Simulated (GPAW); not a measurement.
# AlN: plasmons and their dispersion

What would EELS show for AlN at finite q? The cell comes from an older database entry, whose edges can differ from later determinations, mostly by under a per cent.

Main program and level: GPAW 26.7.0; DFT, PBE, plane-wave PAW (GPAW data sets), scalar-relativistic, RPA, finite momentum transfer.

The database entry behind the starting cell differs from later determinations by our own check (inner coordinate u about 0.002 short), so it need not match the best structure at ambient conditions.

### 1. Set-up

Symmetry: P6_3mc, No. 186, hexagonal system. The conventional cell has a = 3.113 Å, b = 3.113 Å, c = 4.981 Å, α = 90.00°, β = 90.00°, γ = 120.00°. Nearest to Al lie 4 N at 1.89 Å. Nearest to N lie 4 Al at 1.89 Å. Farther neighbours and most contacts between anions are not listed.

Coordinates:

```
Al N
1.0
     3.11300    0.00000    0.00000
    -1.55650    2.69594    0.00000
     0.00000    0.00000    4.98100
Al N
2 2
Direct
  0.66667 0.33333 0.50000
  0.33333 0.66667 0.00000
  0.66667 0.33333 0.88000
  0.33333 0.66667 0.38000
```

### 2. Ground state

The self-consistent density comes first; it also tells whether there is a gap, which decides the occupations and the need for a Drude term.

This step: DFT, PBE, plane-wave PAW (GPAW data sets), scalar-relativistic, ground state (GPAW 26.7.0).

Contents of gs.py:

```python
from ase import Atoms
from ase.dft.bandgap import bandgap
from gpaw import GPAW, PW, FermiDirac

atoms = Atoms(['Al', 'Al', 'N', 'N'],
              cell=[[3.113000000000, 0.000000000000, 0.000000000000],
                    [-1.556500000000, 2.695937082000, 0.000000000000],
                    [0.000000000000, 0.000000000000, 4.981000000000]],
              scaled_positions=[[0.666666666700, 0.333333333300, 0.500000000000],
                                [0.333333333300, 0.666666666700, 0.000000000000],
                                [0.666666666700, 0.333333333300, 0.880000000000],
                                [0.333333333300, 0.666666666700, 0.380000000000]],
              pbc=[True, True, True])
atoms.calc = GPAW(mode=PW(500), xc='PBE', kpts={'size': (12, 12, 6), 'gamma': True},
                  occupations=FermiDirac(0.05), maxiter=150, txt='gs.txt')
print('energy (eV)', atoms.get_potential_energy())
print('Fermi level (eV)', atoms.calc.get_fermi_level())
print('valence electrons', atoms.calc.get_number_of_electrons())
print('gap (eV)', bandgap(atoms.calc, output=None)[0])
print('direct gap (eV)', bandgap(atoms.calc, direct=True, output=None)[0])
atoms.calc.write('gs.gpw')
```

Launch:

```bash
$ OMP_NUM_THREADS=1 python gs.py
```

Numbers of over 12 decimals in the logs are rounded to 6 here.

The log of the run:

```text
__  _  _
 | _ |_)|_||  |
 |__||  | ||/\| - 26.7.0

Versions:
  Python: 3.12.14
  ASE:    3.29.0
  Numpy:  2.5.5
  Scipy:  1.18.1
  Libxc:  7.0.0

Input parameters:
  mode=PW(ecut=500.0),
  kpts=MonkhorstPack(size=(12, 12, 6), gamma=True),
  maxiter=150,
  occupations=Occupations(name='fermi-dirac', width=0.05, fixmagmom=False),
  xc=XC(name='PBE')

Diagonalizing LCAO Hamiltonian
Converting LCAO to pw mode

           N
[...]
|          1 |        -6.970 |     2.000 |
|          2 |         0.162 |     2.000 |
[...]
|         12 |        17.302 |     0.000 |
|         13 |        19.295 |     0.000 |

Gap: 4.135 eV
Transition (v -> c):
  (s=0, k=0, n=7, [-0.00, -0.00, 0.00]) -> (s=0, k=0, n=8, [-0.00, -0.00, 0.00])
No difference between direct/indirect transitions

--- standard output ---
energy (eV) -28.517396
Fermi level (eV) 7.090337
valence electrons 16.0
gap (eV) 4.135262
direct gap (eV) 4.135262
[key lines of the parts left out:]
Converged in 8 steps
Free energy:     -28.517396
dipole moment: (-0.000001, -0.000001, -6.805593)  # |e|*Ang
```

Elapsed: 29 s, on 1 thread of Arm Neoverse V1, shared host; peak memory 0.18 GiB.

Read-outs, printed or worked out from the files:

| Property | Result |
| --- | --- |
| energy | -28.52 eV |
| Fermi energy | 7.090 eV |
| gap on the k-mesh | 4.135 eV |
| direct gap on the mesh | 4.135 eV |
| electrons | 16 |

There is a gap, 4.14 eV on this mesh (points off the mesh can give less).

### 3. Bands for the response

At the fixed density, many empty bands are solved on the mesh of the response, since the spectrum sums over them.

This step: DFT, PBE, plane-wave PAW (GPAW data sets), scalar-relativistic, bands at fixed density (GPAW 26.7.0).

Contents of nscf.py:

```python
from ase.dft.bandgap import bandgap
from gpaw import GPAW, FermiDirac

calc = GPAW('gs.gpw').fixed_density(kpts={'size': (15, 15, 8), 'gamma': True}, nbands=51, convergence={'bands': 45},
                                    occupations=FermiDirac(0.001), txt='nscf.txt')
print('gap (eV)', bandgap(calc, output=None)[0])
print('direct gap (eV)', bandgap(calc, direct=True, output=None)[0])
print('top band over the Fermi level (eV)', min(calc.get_eigenvalues(kpt=k)[44] for k in range(len(calc.get_ibz_k_points()))) - calc.get_fermi_level())
calc.write('full.gpw', mode='all')
```

Launch:

```bash
$ OMP_NUM_THREADS=1 python nscf.py
```

The log of the run:

```text
Diagonalizing LCAO Hamiltonian
Converting LCAO to pw mode
convergence criteria:
- Maximum integral of absolute [eigenst]ate change: 4e-08 eV^2 / valence electron
maximum number of iterations: 150

SCF iterations
|iter     |      energy | eigst |  dens |
|iter:   1||             | +3.80 |       |
|iter:   2||             | +2.61 |       |
|iter:   3||             | +1.57 |       |
[...]
|iter:  11||             | -6.43 |       |
|iter:  12||             | -7.13 |       |
|iter:  13||             | -7.68c|       |
SCF steps: 13
  __  _  _
 | _ |_)|_||  |
 |__||  | ||/\| - 26.7.0

Versions:
  Python: 3.12.14
  ASE:    3.29.0
  Numpy:  2.5.5
  Scipy:  1.18.1
  Libxc:  7.0.0

Input parameters:
  mode=PW(ecut=500.0),
  convergence={'bands': 45},
  gpts=array([18, 18, 27]),
  kpts=MonkhorstPack(size=(15, 15, 8), gamma=True),
  maxiter=150,
  nbands=51,
  occupations=Occupations(name='fermi-dirac', width=0.001, fixmagmom=False),
  parallel={},
  xc=XC(name='PBE')

--- standard output ---
gap (eV) 4.135262
direct gap (eV) 4.135262
top band over the Fermi level (eV) 42.444690
```

Elapsed: 4.5 min, on 1 thread; peak memory 0.36 GiB.

### 4. Loss at finite momentum

The inverse dielectric function at finite momentum is what electrons and inelastic X-rays measure.

This step: DFT, PBE, plane-wave PAW (GPAW data sets), scalar-relativistic, RPA, finite momentum transfer (GPAW 26.7.0).

Contents of eels.py:

```python
import numpy as np
from gpaw.response.df import DielectricFunction

df = DielectricFunction('full.gpw', frequencies={'type': 'nonlinear', 'domega0': 0.03, 'omega2': 8},
                        ecut=60,
                        eta=0.2,
                        nbands=45,
                        txt='df.txt')
for i, q_c in enumerate([[0.0666666667, 0.0000000000, 0.0000000000], [0.1333333333, 0.0000000000, 0.0000000000], [0.2000000000, 0.0000000000, 0.0000000000], [0.2666666667, 0.0000000000, 0.0000000000], [0.3333333333, 0.0000000000, 0.0000000000], [0.4000000000, 0.0000000000, 0.0000000000]]):
    df.get_eels_spectrum(xc='RPA', q_c=np.array(q_c), filename=f'eels_{i}.csv')
```

Launch:

```bash
$ OMP_NUM_THREADS=1 python eels.py
```

The log of the run:

```text
Using integrator: PointIntegrator
NonLinearFrequencyDescriptor(from 0.000 to 63.696 eV, 495 points)
Nonperiodic BCs:  [False False False]
Using integrator: PointIntegrator
NonLinearFrequencyDescriptor(from 0.000 to 63.696 eV, 495 points)
Nonperiodic BCs:  [False False False]

Calculating chi0 body with:
    Ground state adapter containing:
    Number of spins: 1
    Number of kpoints: 1800
    Number of irreducible kpoints: 192
    Number of completely occupied states: 8
    Number of partially occupied states: 8

    Linear response parametrization:
    q_c: [0.0666666667, 0.0, 0.0]
    Number of frequency points: 495
    Planewave cutoff: 60.0
    Number of bands: 45
    Number of planewaves: 39
    Broadening (eta): 0.2

Integrating chi0 body.

Symmetries of q_c:
    Direct symmetries (Uq -> q): 2
    Indirect symmetries (TUq -> q): 0
In total 2 allowed symmetries.

960 groups of equivalent kpoints. 46.666667% reduction.

Integral kind: spectral function
```

Elapsed: 6.1 min, on 1 thread; peak memory 0.26 GiB.

Numbers from this step:

| Quantity | Value |
| --- | --- |
| centre of weight of the strongest loss peak in the window | 21.31 eV |

The loss function −Im 1/ε(q,E) has structure finer than the step of the table below, so its rows give means over 2 eV, whole bins alone (the curve runs from 0 to 36 eV). Peaks (eV: height): q = 0.16 Å⁻¹ 21.5: 3.01; q = 0.31 Å⁻¹ 21.6: 2.68; q = 0.47 Å⁻¹ 21.8: 2.30; q = 0.62 Å⁻¹ 21.8: 1.96; q = 0.78 Å⁻¹ 21.9: 1.65.

The momentum lies along (0.87, 0.50, 0.00). The loss function −Im 1/ε(q,E) by energy loss; means over each step:

```csv
energy loss (eV),q = 0.16 Å⁻¹,q = 0.31 Å⁻¹,q = 0.47 Å⁻¹,q = 0.62 Å⁻¹,q = 0.78 Å⁻¹,q = 0.93 Å⁻¹
2,0.00215,0.00204,0.00190,0.00176,0.00163,0.00150
4,0.00961,0.00718,0.00556,0.00477,0.00429,0.00391
6,0.0440,0.0426,0.0385,0.0339,0.0307,0.0280
8,0.126,0.121,0.114,0.106,0.0957,0.0815
10,0.226,0.208,0.183,0.159,0.141,0.129
12,0.245,0.247,0.247,0.242,0.230,0.216
14,0.282,0.279,0.278,0.281,0.286,0.293
16,0.441,0.453,0.469,0.483,0.490,0.492
18,0.818,0.816,0.803,0.782,0.746,0.703
20,2.08,1.94,1.74,1.50,1.26,1.02
22,2.50,2.35,2.12,1.86,1.59,1.32
24,1.32,1.35,1.36,1.30,1.18,1.02
26,0.914,0.929,0.950,0.971,0.961,0.913
28,0.771,0.804,0.857,0.927,1.00,1.06
30,0.570,0.610,0.670,0.742,0.823,0.908
32,0.454,0.466,0.495,0.542,0.599,0.656
34,0.422,0.447,0.481,0.521,0.568,0.613
```

### 5. Loss with ALDA

The adiabatic LDA kernel adds short-range exchange and correlation to the response; in crystals it binds no excitons.

This step: DFT, PBE, plane-wave PAW (GPAW data sets), scalar-relativistic, linear-response TDDFT with the ALDA kernel, finite momentum transfer (GPAW 26.7.0).

Edit eels.py of step 4 so:

```diff
@@ -9,2 +9,2 @@
 for i, q_c in enumerate([[0.0666666667, 0.0000000000, 0.0000000000], [0.1333333333, 0.0000000000, 0.0000000000], [0.2000000000, 0.0000000000, 0.0000000000], [0.2666666667, 0.0000000000, 0.0000000000], [0.3333333333, 0.0000000000, 0.0000000000], [0.4000000000, 0.0000000000, 0.0000000000]]):
-    df.get_eels_spectrum(xc='RPA', q_c=np.array(q_c), filename=f'eels_{i}.csv')
+    df.get_eels_spectrum(xc='ALDA', q_c=np.array(q_c), filename=f'eels_{i}.csv')
```

Launch:

```bash
$ OMP_NUM_THREADS=1 python eels.py
```

The log of the run:

```text
Using integrator: PointIntegrator
NonLinearFrequencyDescriptor(from 0.000 to 63.696 eV, 495 points)
Nonperiodic BCs:  [False False False]
Using integrator: PointIntegrator
NonLinearFrequencyDescriptor(from 0.000 to 63.696 eV, 495 points)
Nonperiodic BCs:  [False False False]

Calculating chi0 body with:
    Ground state adapter containing:
    Number of spins: 1
    Number of kpoints: 1800
    Number of irreducible kpoints: 192
    Number of completely occupied states: 8
    Number of partially occupied states: 8

    Linear response parametrization:
    q_c: [0.0666666667, 0.0, 0.0]
    Number of frequency points: 495
    Planewave cutoff: 60.0
    Number of bands: 45
    Number of planewaves: 39
    Broadening (eta): 0.2

Integrating chi0 body.

Symmetries of q_c:
    Direct symmetries (Uq -> q): 2
    Indirect symmetries (TUq -> q): 0
In total 2 allowed symmetries.

960 groups of equivalent kpoints. 46.666667% reduction.

Integral kind: spectral function
```

Run time: 6.4 min. Hardware: 1 thread; peak memory 0.43 GiB.

This step gave:

* centre of weight of the strongest loss peak in the window: 21.32 eV

The loss function −Im 1/ε(q,E) has structure finer than the step of the table below, so its rows give means over 2 eV, whole bins alone (the curve runs from 0 to 36 eV). Peaks (eV: height): q = 0.16 Å⁻¹ 21.5: 3.10; q = 0.31 Å⁻¹ 21.6: 2.74; q = 0.47 Å⁻¹ 21.8: 2.34; q = 0.62 Å⁻¹ 21.6: 1.99; q = 0.78 Å⁻¹ 21.9: 1.67.

The momentum lies along (0.87, 0.50, 0.00). Table of loss function −Im 1/ε(q,E) by energy loss; means over each step:

```csv
energy loss (eV),q = 0.16 Å⁻¹,q = 0.31 Å⁻¹,q = 0.47 Å⁻¹,q = 0.62 Å⁻¹,q = 0.78 Å⁻¹,q = 0.93 Å⁻¹
2,0.00215,0.00206,0.00195,0.00184,0.00174,0.00164
4,0.00950,0.00721,0.00570,0.00500,0.00456,0.00430
6,0.0438,0.0429,0.0397,0.0359,0.0327,0.0310
8,0.128,0.124,0.119,0.113,0.103,0.0917
10,0.223,0.210,0.191,0.172,0.156,0.150
12,0.234,0.241,0.248,0.253,0.252,0.250
14,0.271,0.272,0.276,0.287,0.301,0.318
16,0.430,0.448,0.474,0.502,0.521,0.530
18,0.812,0.824,0.832,0.835,0.817,0.791
20,2.11,1.98,1.80,1.56,1.33,1.11
22,2.56,2.40,2.15,1.88,1.62,1.36
24,1.35,1.37,1.38,1.32,1.19,1.04
26,0.948,0.961,0.980,1.000,0.999,0.963
28,0.835,0.870,0.927,1.00,1.08,1.14
30,0.647,0.685,0.738,0.800,0.872,0.935
32,0.496,0.506,0.534,0.578,0.633,0.680
34,0.471,0.491,0.517,0.550,0.589,0.627
```

The centre of weight of the strongest loss peak stays at 21.3 eV, at about the same cost with the bands' step included (this step alone took 6.4 min, against 6.1 min).

### 6. What came out

```yaml
centre_of_weight_of_the_strongest_loss_peak_in_the_window: 21.3 eV
centre_of_weight_of_the_strongest_loss_peak_in_the_window: 21.3 eV
```

What this shows: The centre of weight of the loss peak changes by under 1 % in “loss with ALDA”. At q = 0.16 Å⁻¹ the loss function has distinct maxima near 21.5 eV. Loss at finite momentum: the centre of weight of the main loss peak, taken over the points above half height, moves from 21.3 eV at q = 0.16 Å⁻¹ to 22.9 eV at 0.78 Å⁻¹. Loss with ALDA: the centre of weight of the main loss peak, taken over the points above half height, moves from 21.3 eV at q = 0.16 Å⁻¹ to 21.7 eV at 0.62 Å⁻¹. Heights and fine structure depend on the k-mesh and the broadening typed. The window ends at 36 eV, and stronger loss can lie above it. Excitons are missing, and the PBE gap sets the onset of loss too low as a rule.

[Machine, clock and banner lines and Python warnings are left out of the logs.]

[Logs are printed without paths, hosts, clocks, repeated set-up lines and the standing remarks that a program may print on its own settings, such as how far it seeks lower states.]

[Hosts, paths, dates, database ids (printed as entryN), source tags and the programs' standing remarks are cut or masked in the printed files.]
